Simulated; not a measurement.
# Angle-resolved view of the (001) face of LiPd (8-atom slab), part 2 of 2

Wanted: the bands by layer, the work function or ionisation potential, and valence spectra of the (001) face of LiPd (8-atom slab).

DFT, PBEsol, plane-wave PAW, default files, scalar-relativistic (the session's first sound run).

So far, work function, upper face (eV): step 2 (relaxing the atoms) 3.63.

## (3) Layer-resolved bands, DOS and potential (continued)

Share of each shell in the spectrum's area (%), by photon energy:

```tsv
shell	21.2 eV	100 eV	1486.7 eV	5414.7 eV	5950 eV
Li 2s	3.4	9.6	0.1	0.1	0.1
Pd 4d	96.4	90.1	99.8	99.3	99.2
```

Regions along c: top from 17.9 to 24.9 Å, middle from 10.7 to 16.7 Å, bottom from 2.5 to 9.6 Å.

States with weight above 0.08 nearest the zero at K of the zone, within the window kept, -5.9 to 2.9 eV (levels that the program groups as degenerate share a row):

```tsv
E (eV)	weight, total	weight, top	weight, middle	weight, bottom
-2.72	1.00	0.41	0.42	0.01
-2.66	1.00	0.04	0.75	0.01
-2.48	1.00	0.39	0.47	0.01
-2.32	1.00	0.00	0.00	0.99
-2.26	1.00	0.00	0.03	0.94
-2.19	1.00	0.37	0.31	0.08
-2.02	1.00	0.00	0.00	0.99
-1.99	1.00	0.00	0.00	1.00
-1.81	1.00	0.14	0.63	0.09
-1.01	1.00	0.00	0.04	0.92
```

States with weight above 0.08 nearest the zero at Γ of the zone, within the window kept, -5.9 to 2.9 eV (levels that the program groups as degenerate share a row):

```tsv
E (eV)	weight, total	weight, top	weight, middle	weight, bottom
-2.07	2.00	0.00	0.00	2.00
-1.79	1.00	0.39	0.21	0.21
-1.16	2.00	1.94	0.03	0.00
-1.07	2.00	0.03	1.87	0.00
-1.02	2.00	0.00	1.08	0.03
-0.85	1.00	0.31	0.36	0.24
-0.32	2.00	0.00	0.00	2.00
0.05	1.00	0.41	0.29	0.20
0.79	1.00	0.38	0.38	0.14
1.61	1.00	0.01	0.14	0.78
```

States with weight above 0.08 nearest the zero at M of the zone, within the window kept, -5.9 to 2.9 eV (levels that the program groups as degenerate share a row):

```tsv
E (eV)	weight, total	weight, top	weight, middle	weight, bottom
-1.53	1.00	0.01	0.62	0.02
-1.09	1.00	0.00	0.08	0.87
-0.80	1.00	0.00	0.00	1.00
-0.02	1.00	1.00	0.00	0.00
0.02	1.00	0.00	1.00	0.00
0.04	1.00	0.00	0.41	0.00
0.47	1.00	0.00	0.00	1.00
0.79	1.00	0.60	0.26	0.01
0.98	1.00	0.24	0.55	0.06
1.23	1.00	0.24	0.44	0.08
```

The largest force component on a free atom is 0.017 eV/Å, so the atoms are at rest for these settings too. The work function differs by 0.05 eV from that of the relaxation's coarser mesh, a measure of the mesh error. At the Fermi level the DOS is 3.44 states/eV a cell, and on the broadened curves Pd 4d holds 61 % of the total there.

## (4) With spin–orbit coupling

This step: DFT, PBEsol, plane-wave PAW, default files, with spin-orbit coupling.

Spin–orbit coupling splits and shifts levels of heavy atoms, so the bands are solved again with spinors.

input.yaml reads:

```yaml
crystal:
  lattice:
    - [2.7673, 0.0, 0.0]
    - [-1.38365, 2.3965520999, 0.0]
    - [0.0, 0.0, 27.4571]
  atoms:
    - { symbol: Li, position: [0.3333333333, 0.6666666667, 0.7593924657] }
    - { symbol: Pd, position: [0.0, 0.0, 0.6884669013] }
    - { symbol: Li, position: [0.3333333333, 0.6666666667, 0.6122668979] }
    - { symbol: Pd, position: [0.0, 0.0, 0.5373476329] }
    - { symbol: Li, position: [0.3333333333, 0.6666666667, 0.4618162226] }
    - { symbol: Pd, position: [0.0, 0.0, 0.38717126] }
    - { symbol: Li, position: [0.3333333333, 0.6666666667, 0.3119521] }
    - { symbol: Pd, position: [0.0, 0.0, 0.23673294] }
kpoints:
  mp_grid: { grid: [18, 18, 1] }
  band_path:
    path:
      - [0.3333333333333, 0.3333333333333, 0.0]
      - [0.0, 0.0, 0.0]
      - [0.5, 0.0, 0.0]
      - [0.3333333333333, 0.3333333333333, 0.0]
    npoints: 20
scf:
  occupations: { method: fermi_dirac, width: 0.05 }
  n_extra_bands: 16
hamiltonian:
  xc: pbesol
  pseudopotentials: { kind: paw_fr }
output:
  forces: true
  write_potential: true
  volumetric_format: []
  fatbands: true
efield:
  axis: 3
  dipole_correction: true
magnetization:
  noncollinear: true
  spin_orbit: true
```

Started as:

```
dft run input.yaml --threads 4 --pin off --max-ram 12288MiB --backend cpu --events-out ev --progress --plain --runs-dir out
```

The job ended after 4.2 min (4 threads of Arm Neoverse V1, shared host; peak memory 2 GiB).

Numbers from this step:

| Item | Value |
| --- | --- |
| free energy | -28448.6999 eV |
| energy at zero smearing | -28448.6853 eV |
| smearing term TS | 0.02907 eV |
| Fermi energy | 5.309 eV |
| work function, upper face | 3.685 eV |
| work function, lower face | 5.470 eV |

The electronic bands at the labelled points (eV, zero at the Fermi level; # counts the bands kept):

```tsv
point	#37	#38	#39	#40	#41	#42	#43	#44
K	-1.79	-1.79	-1.00	-0.99	3.04	3.04	3.22	3.24
halfway	-1.41	-1.26	-0.78	-0.77	-0.74	-0.71	-0.65	-0.65
Γ	-1.17	-1.17	-1.13	-1.13	-1.05	-1.05	-0.95	-0.95
halfway	-1.43	-1.35	-1.33	-1.32	-1.25	-1.25	-1.22	-1.21
M	0.04	0.04	0.46	0.46	0.77	0.77	0.96	0.96
halfway	-1.03	-0.98	-0.82	-0.81	1.91	1.95	2.17	2.22
K	-1.79	-1.79	-1.00	-0.99	3.04	3.04	3.22	3.24
```

Of the projections kept (layer 1, layer 2, layer 3, middle, remaining atoms, not projected), the largest for each band there; the rest of the weight can lie on other orbitals:

```tsv
point	#37	#38	#39	#40	#41	#42	#43	#44
K	middle 0.49	middle 0.50	remaining atoms 0.98	remaining atoms 0.98	not projected 1.00	not projected 1.00	not projected 0.97	not projected 0.97
Γ	middle 0.96	middle 0.96	remaining atoms 0.97	remaining atoms 0.97	layer 2 0.98	layer 2 0.98	middle 0.88	middle 0.88
M	remaining atoms 0.99	remaining atoms 0.99	remaining atoms 1.00	remaining atoms 1.00	not projected 0.59	not projected 0.59	not projected 0.70	not projected 0.70
K	middle 0.49	middle 0.50	remaining atoms 0.98	remaining atoms 0.98	not projected 1.00	not projected 1.00	not projected 0.97	not projected 0.97
```

The two runs compared:

```tsv
quantity	this run	base run	difference
work function, upper face (eV)	3.685	3.6855	-5.0e-4
work function, lower face (eV)	5.4695	5.4789	-0.00940
```

Of the bands kept, 18 cross the Fermi level on this path (spinor bands, one electron each).

## (5) Summary of results

| Item | Value |
| --- | --- |
| work function | 3.69 eV (other face 5.48 eV) |
| states held at the top | -0.02 eV at M (100 % in the top region); -1.16 eV at Γ (97 % in the top region); -2.60 eV at Γ (99 % in the top region) |
| Pd 4d centre of the filled part above −10 eV, from the plotted curve, middle | -2.56 eV |

The Fermi level of the (001) face of LiPd (8-atom slab) lies 3.69 eV (other face 5.48 eV) below the vacuum. 3 levels of weight over 0.3 between −3.0 and 2.9 eV at the labelled points keep to the outer layers (over 60 % in the top region, under 6 % in the middle), as surface states do (in so thin a slab a quantum-well level with a node in the middle can look the same); of these the nearest to the zero is at -0.02 eV (M). With spin-orbit coupling on, the work function stays within 0.02 eV. Small or evenly spaced maxima in the DOS and spectra can be ripples of the k-mesh or the slab's few quantum-well levels. The program warns of density or levels in the vacuum in some of these runs, so vacuum levels and energy differences can be a little off.

[Logs are printed without paths, hosts, clocks, repeated set-up lines and the standing remarks that a program may print on its own settings, such as how far it seeks lower states.]

[Hosts, paths, dates, database ids (printed as entryN), source tags and the programs' standing remarks are cut or masked in the printed files.]

[Maps of the electrostatic potential energy from the program leave out the sawtooth potential of an applied field or a dipole correction, so their vacuum need not be flat; work functions include it.]
